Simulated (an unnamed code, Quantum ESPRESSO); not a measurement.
# AgBr (F-43m): zone-centre phonons

Which modes does AgBr (F-43m) have at the zone centre?

Program: Quantum ESPRESSO 7.5. Level of theory: DFT LDA, scalar-relativistic, plane waves, GBRV ultrasoft pseudopotentials. Results are calculated unless marked as measured.

**1. The structure**

Symmetry: F-43m, No. 216, cubic system. Conventional cell: a = 6.240 Å, b = 6.240 Å, c = 6.240 Å, α = 90.00°, β = 90.00°, γ = 90.00°. Nearest to Ag lie 4 Br at 2.70 Å. Nearest to Br lie 4 Ag at 2.70 Å. Farther neighbours and most contacts between anions are not listed.

**2. A probe with smearing**

A cheap run with smearing and empty bands tells whether the crystal has a gap, which decides between fixed occupations and smearing later on.

File probe.in:

```
&CONTROL
  calculation = 'scf'
  prefix      = 'x'
  outdir      = './tmp'
  pseudo_dir  = './pseudo'
  tprnfor     = .true.
  tstress     = .true.
  verbosity   = 'high'
/
&SYSTEM
  ibrav       = 2
  celldm(1)   = 11.79149924
  nat         = 2
  ntyp        = 2
  ecutwfc     = 40.0
  ecutrho     = 240.0
  occupations = 'smearing'
  smearing    = 'gaussian'
  degauss     = 0.01
/
&ELECTRONS
  conv_thr         = 1.0d-07
  mixing_beta      = 0.7
  electron_maxstep = 100
/
ATOMIC_SPECIES
 Ag    107.8682  Ag.upf
 Br     79.9040  Br.upf
ATOMIC_POSITIONS crystal
 Ag     0.000000000   0.000000000   0.000000000
 Br     0.750000000   0.750000000   0.750000000
K_POINTS automatic
 6 6 6 0 0 0
```

Command:

```console
> OMP_NUM_THREADS=1 mpirun -n 4 pw.x -nk 4 -in probe.in > probe.out
```

The program printed:

```text
[banners, grids, parts of the stress and lines that vanish by symmetry left out]
Program PWSCF v.7.5
     bravais-lattice index     =            2
     lattice parameter (alat)  =      11.7915  a.u.
[...]
kinetic-energy cutoff     =      40.0000  Ry
     charge density cutoff     =     240.0000  Ry
     scf convergence threshold =      1.0E-07
[...]
Exchange-correlation=  SLA  PZ   NOGX NOGC
                           (   1   1   0   0   0   0   0)
[...]
24 Sym. Ops. (no inversion) found
[...]
(     0          1          0      )
                  (     0          0          1      )
[...]
(  0.0000000  1.0000000  0.0000000 )
                  (  0.0000000  0.0000000  1.0000000 )
[...]
(     1          0         -1      )
                  (     0          0         -1      )
[...]
(  0.0000000  1.0000000  0.0000000 )
[...]
(    -1          0          1      )
                  (    -1          0          0      )
[...]
(  0.0000000  0.0000000  1.0000000 )
                  (  0.0000000 -1.0000000  0.0000000 )
[...]
number of k points=    16  Gaussian smearing, width (Ry)=  0.0100
[...]
End of self-consistent calculation
[...]
the Fermi energy is     5.0365 ev
!    total energy              =    -342.29061738 Ry
[...]
convergence has been achieved in   8 iterations
[...]
atom    1 type  1   force =     0.00000000    0.00000000    0.00000000
     atom    2 type  2   force =     0.00000000    0.00000000   -0.00000000
[...]
Total force =     0.000000     Total SCF correction =     0.000000
[...]
total   stress  (Ry/bohr**3)                   (kbar)     P=      -39.42
[...]
XML data file, charge density, pseudopotentials, collected wavefunctions

   JOB DONE.
```

The job ended after 6.3 s (4 MPI ranks of Arm Neoverse N1, shared host).

Numbers from this step:

| Quantity | Value |
| --- | --- |
| volume per atom | 30.37 Å³ |
| pressure | -3.942 GPa |
| gap on the k-mesh | 0.7798 eV |

A gap of 0.78 eV opens on this mesh, so the crystal is taken as an insulator; the start stands at -3.9 GPa.

**3. Relaxation**

Frequencies change by per cents with a per cent of volume, so the structure is first brought to rest at this level of theory.

File relax.in:

```
&CONTROL
  calculation   = 'vc-relax'
  prefix        = 'x'
  outdir        = './tmp'
  pseudo_dir    = './pseudo'
  tprnfor       = .true.
  tstress       = .true.
  forc_conv_thr = 2.0d-05
  etot_conv_thr = 1.0d-07
  nstep         = 40
/
&SYSTEM
  ibrav       = 2
  celldm(1)   = 11.79149924
  nat         = 2
  ntyp        = 2
  ecutwfc     = 40.0
  ecutrho     = 240.0
  occupations = 'fixed'
  nbnd        = 15
/
&ELECTRONS
  conv_thr         = 1.0d-11
  mixing_beta      = 0.7
  electron_maxstep = 100
/
&IONS
/
&CELL
  press_conv_thr = 0.2
/
ATOMIC_SPECIES
 Ag    107.8682  Ag.upf
 Br     79.9040  Br.upf
ATOMIC_POSITIONS crystal
 Ag     0.000000000   0.000000000   0.000000000
 Br     0.750000000   0.750000000   0.750000000
K_POINTS automatic
 6 6 6 0 0 0
```

Command:

```console
> OMP_NUM_THREADS=1 mpirun -n 4 pw.x -nk 4 -in relax.in > relax.out
```

The program printed:

```text
[banners, grids, parts of the stress and lines that vanish by symmetry left out]
[banner, memory and clock lines left out]
Program PWSCF v.7.5

[...]
kinetic-energy cutoff     =      40.0000  Ry
     charge density cutoff     =     240.0000  Ry
     scf convergence threshold =      1.0E-11
[...]
energy convergence thresh.=      1.0E-07
     force convergence thresh. =      2.0E-05
     press convergence thresh. =      2.0E-01
     Exchange-correlation=  SLA  PZ   NOGX NOGC
                           (   1   1   0   0   0   0   0)
[...]
24 Sym. Ops. (no inversion) found
[...]
number of k points=    16
[...]
End of self-consistent calculation
[...]
highest occupied, lowest unoccupied level (ev):     4.6346    5.4141
!    total energy              =    -342.29061738 Ry
[...]
convergence has been achieved in  12 iterations
[...]
atom    1 type  1   force =     0.00000000    0.00000000    0.00000000
     atom    2 type  2   force =     0.00000000    0.00000000    0.00000000
     Total force =     0.000000     Total SCF correction =     0.000000
[...]
total   stress  (Ry/bohr**3)                   (kbar)     P=      -39.92
[...]
number of bfgs steps    =   0
[...]
CELL_PARAMETERS (alat= 11.79149924)
[...]
ATOMIC_POSITIONS (crystal)
Ag               0.0000000000        0.0000000000        0.0000000000
Br               0.7500000000        0.7500000000        0.7500000000
[...]
New effective cutoffs (rho, wfc):  242.93   40.52
[...]
End of self-consistent calculation
[...]
highest occupied, lowest unoccupied level (ev):     4.9089    5.6661
!    total energy              =    -342.29271264 Ry
[...]
convergence has been achieved in   7 iterations
[...]
atom    1 type  1   force =     0.00000000   -0.00000000   -0.00000000
     atom    2 type  2   force =    -0.00000000   -0.00000000   -0.00000000
     Total force =     0.000000     Total SCF correction =     0.000000
[...]
total   stress  (Ry/bohr**3)                   (kbar)     P=      -34.58
[...]
number of bfgs steps    =   1
[...]
WARNING: bfgs curvature condition failed, Theta= 0.936
[...]
CELL_PARAMETERS (alat= 11.79149924)
[...]
ATOMIC_POSITIONS (crystal)
Ag              -0.0000000000       -0.0000000000       -0.0000000000
Br               0.7500000000        0.7500000000        0.7500000000
[...]
New effective cutoffs (rho, wfc):  247.98   41.36
[...]
End of self-consistent calculation
[...]
highest occupied, lowest unoccupied level (ev):     5.3355    6.0593
!    total energy              =    -342.29519200 Ry
[...]
convergence has been achieved in   8 iterations
[...]
atom    1 type  1   force =     0.00000000    0.00000000    0.00000000
     atom    2 type  2   force =    -0.00000000   -0.00000000   -0.00000000
     Total force =     0.000000     Total SCF correction =     0.000000
[...]
total   stress  (Ry/bohr**3)                   (kbar)     P=      -24.91
[...]
number of bfgs steps    =   2
[...]
CELL_PARAMETERS (alat= 11.79149924)
[...]
ATOMIC_POSITIONS (crystal)
[...]
New effective cutoffs (rho, wfc):  255.87   42.68
[...]
End of self-consistent calculation
[...]
Total force =     0.000000     Total SCF correction =     0.000000
[...]
total   stress  (Ry/bohr**3)                   (kbar)     P=       -6.11
[...]
number of bfgs steps    =   3
[...]
CELL_PARAMETERS (alat= 11.79149924)
[...]
ATOMIC_POSITIONS (crystal)
[...]
New effective cutoffs (rho, wfc):  258.40   43.10
[...]
End of self-consistent calculation
[...]
highest occupied, lowest unoccupied level (ev):     6.2317    6.8900
!    total energy              =    -342.29720486 Ry
[...]
convergence has been achieved in   9 iterations
[...]
atom    1 type  1   force =    -0.00000000   -0.00000000   -0.00000000
     atom    2 type  2   force =     0.00000000    0.00000000    0.00000000
     Total force =     0.000000     Total SCF correction =     0.000000
[...]
total   stress  (Ry/bohr**3)                   (kbar)     P=        0.95
[...]
number of bfgs steps    =   4
[...]
CELL_PARAMETERS (alat= 11.79149924)
[...]
ATOMIC_POSITIONS (crystal)
[...]
New effective cutoffs (rho, wfc):  258.06   43.04
[...]
End of self-consistent calculation
[...]
highest occupied, lowest unoccupied level (ev):     6.2020    6.8624
!    total energy              =    -342.29720713 Ry
[...]
convergence has been achieved in   8 iterations
[...]
atom    1 type  1   force =     0.00000000    0.00000000   -0.00000000
     atom    2 type  2   force =     0.00000000    0.00000000    0.00000000
     Total force =     0.000000     Total SCF correction =     0.000000
[...]
total   stress  (Ry/bohr**3)                   (kbar)     P=       -0.03
[...]
number of bfgs steps    =   5
[...]
small trust_radius: resetting bfgs history
[...]
CELL_PARAMETERS (alat= 11.79149924)
[...]
ATOMIC_POSITIONS (crystal)
[...]
New effective cutoffs (rho, wfc):  258.06   43.04
[...]
End of self-consistent calculation
[...]
highest occupied, lowest unoccupied level (ev):     6.2022    6.8626
!    total energy              =    -342.29720713 Ry
[...]
convergence has been achieved in   3 iterations
[...]
atom    1 type  1   force =    -0.00000000    0.00000000    0.00000000
     atom    2 type  2   force =    -0.00000000    0.00000000   -0.00000000
     Total force =     0.000000     Total SCF correction =     0.000000
[...]
total   stress  (Ry/bohr**3)                   (kbar)     P=       -0.02
[...]
bfgs converged in   7 scf cycles and   6 bfgs steps
[...]
End of BFGS Geometry Optimization
     Final enthalpy           =    -342.2972071291 Ry
     File ./tmp/x.bfgs deleted, as requested
[...]
CELL_PARAMETERS (alat= 11.79149924)
[...]
ATOMIC_POSITIONS (crystal)
Ag              -0.0000000000       -0.0000000000       -0.0000000000
Br               0.7500000000        0.7500000000        0.7500000000
[...]
Final scf calculation at the relaxed structure.
[...]
kinetic-energy cutoff     =      40.0000  Ry
     charge density cutoff     =     240.0000  Ry
     scf convergence threshold =      1.0E-13
[...]
press convergence thresh. =      2.0E-01
     Exchange-correlation=  SLA  PZ   NOGX NOGC
                           (   1   1   0   0   0   0   0)
[...]
24 Sym. Ops. (no inversion) found
[...]
number of k points=    16
[...]
End of self-consistent calculation
[...]
highest occupied, lowest unoccupied level (ev):     6.2027    6.8631
!    total energy              =    -342.29558694 Ry
[...]
convergence has been achieved in  13 iterations
[...]
atom    1 type  1   force =     0.00000000    0.00000000    0.00000000
     atom    2 type  2   force =     0.00000000    0.00000000    0.00000000
     Total force =     0.000000     Total SCF correction =     0.000000
[...]
total   stress  (Ry/bohr**3)                   (kbar)     P=       -0.63
[...]
XML data file, charge density, pseudopotentials, collected wavefunctions
```

Wall time 41 s (4 MPI ranks); 2.7 min of CPU time.

Step by step:

| step | energy less that of the first step (eV) | largest force (eV/Å) | pressure (GPa) | volume (Å³) |
| --- | --- | --- | --- | --- |
| 1 | 0.0000 | 0.0000 | -3.99 | 60.74 |
| 2 | -0.0285 | 0.0000 | -3.46 | 59.51 |
| 3 | -0.0622 | 0.0000 | -2.49 | 57.70 |
| 4 | -0.0883 | 0.0000 | -0.61 | 55.05 |
| 5 | -0.0896 | 0.0000 | 0.10 | 54.24 |
| 6 | -0.0897 | 0.0000 | 0.00 | 54.35 |
| 7 | -0.0897 | 0.0000 | 0.00 | 54.35 |
| 8 | -0.0676 | 0.0000 | -0.06 | 54.35 |

| conventional cell, symmetrised | before | after | change |
| --- | --- | --- | --- |
| a (Å) | 6.240 | 6.013 | -3.6 % |
| b (Å) | 6.240 | 6.013 | -3.6 % |
| c (Å) | 6.240 | 6.013 | -3.6 % |
| volume (Å³/atom) | 30.37 | 27.18 | -10.5 % |

Final coordinates:

```cif
data_structure
_symmetry_space_group_name_H-M 'P 1'
_symmetry_Int_Tables_number 1
_cell_length_a 4.2518
_cell_length_b 4.2518
_cell_length_c 4.2518
_cell_angle_alpha 60.000
_cell_angle_beta 60.000
_cell_angle_gamma 60.000
_cell_volume 54.35
loop_
_atom_site_label
_atom_site_type_symbol
_atom_site_fract_x
_atom_site_fract_y
_atom_site_fract_z
_atom_site_occupancy
Ag1 Ag 0.00000 0.00000 0.00000 1
Br2 Br 0.75000 0.75000 0.75000 1
```

The last row of the table of steps is pw.x's closing run on a basis chosen anew for the final cell, so its energy can jump.

Numbers from this step:

| Property | Result |
| --- | --- |
| volume per atom | 27.18 Å³ |
| pressure | -0.063 GPa |
| gap on the k-mesh | 0.6604 eV |

The volume changes by -10.5 % from the cell with which this run began.

**4. Ground state**

Perturbation theory inherits every error of the wavefunctions, so the threshold is set near the limit of the arithmetic. With a gap, occupations are fixed, which also allows the response to an electric field.

File scf.in:

```
&CONTROL
  calculation = 'scf'
  prefix      = 'x'
  outdir      = './tmp'
  pseudo_dir  = './pseudo'
  tprnfor     = .true.
  tstress     = .true.
/
&SYSTEM
  ibrav       = 2
  celldm(1)   = 11.3628731
  nat         = 2
  ntyp        = 2
  ecutwfc     = 40.0
  ecutrho     = 240.0
  occupations = 'fixed'
  nbnd        = 15
/
&ELECTRONS
  conv_thr         = 1.0d-12
  mixing_beta      = 0.7
  electron_maxstep = 100
/
ATOMIC_SPECIES
 Ag    107.8682  Ag.upf
 Br     79.9040  Br.upf
ATOMIC_POSITIONS crystal
 Ag     0.000000000   0.000000000   0.000000000
 Br     0.750000000   0.750000000   0.750000000
K_POINTS automatic
 6 6 6 0 0 0
```

Command:

```console
> OMP_NUM_THREADS=1 mpirun -n 4 pw.x -nk 4 -in scf.in > scf.out
```

The program printed:

```text
[banners, grids, parts of the stress and lines that vanish by symmetry left out]
[banner, memory and clock lines left out]
Program PWSCF v.7.5

[...]
kinetic-energy cutoff     =      40.0000  Ry
     charge density cutoff     =     240.0000  Ry
     scf convergence threshold =      1.0E-12
[...]
Exchange-correlation=  SLA  PZ   NOGX NOGC
                           (   1   1   0   0   0   0   0)
[...]
24 Sym. Ops. (no inversion) found
[...]
number of k points=    16
[...]
End of self-consistent calculation
[...]
highest occupied, lowest unoccupied level (ev):     6.2027    6.8631
!    total energy              =    -342.29558694 Ry
[...]
convergence has been achieved in  13 iterations
[...]
atom    1 type  1   force =    -0.00000000    0.00000000   -0.00000000
     atom    2 type  2   force =     0.00000000    0.00000000    0.00000000
     Total force =     0.000000     Total SCF correction =     0.000000
[...]
total   stress  (Ry/bohr**3)                   (kbar)     P=       -0.63
[...]
XML data file, charge density, pseudopotentials, collected wavefunctions
```

Elapsed: 7.5 s, on 4 MPI ranks.

The cell stands at -0.063 GPa, close enough for phonons.

(Continued in part 2 of 3.)

[Host names and launcher messages were left out of these logs when they were recorded.]

[Logs are printed without paths, hosts, clocks, repeated set-up lines and the standing remarks that a program may print on its own settings, such as how far it seeks lower states.]

[Hosts, paths, dates, database ids (printed as entryN), source tags and the programs' standing remarks are cut or masked in the printed files.]
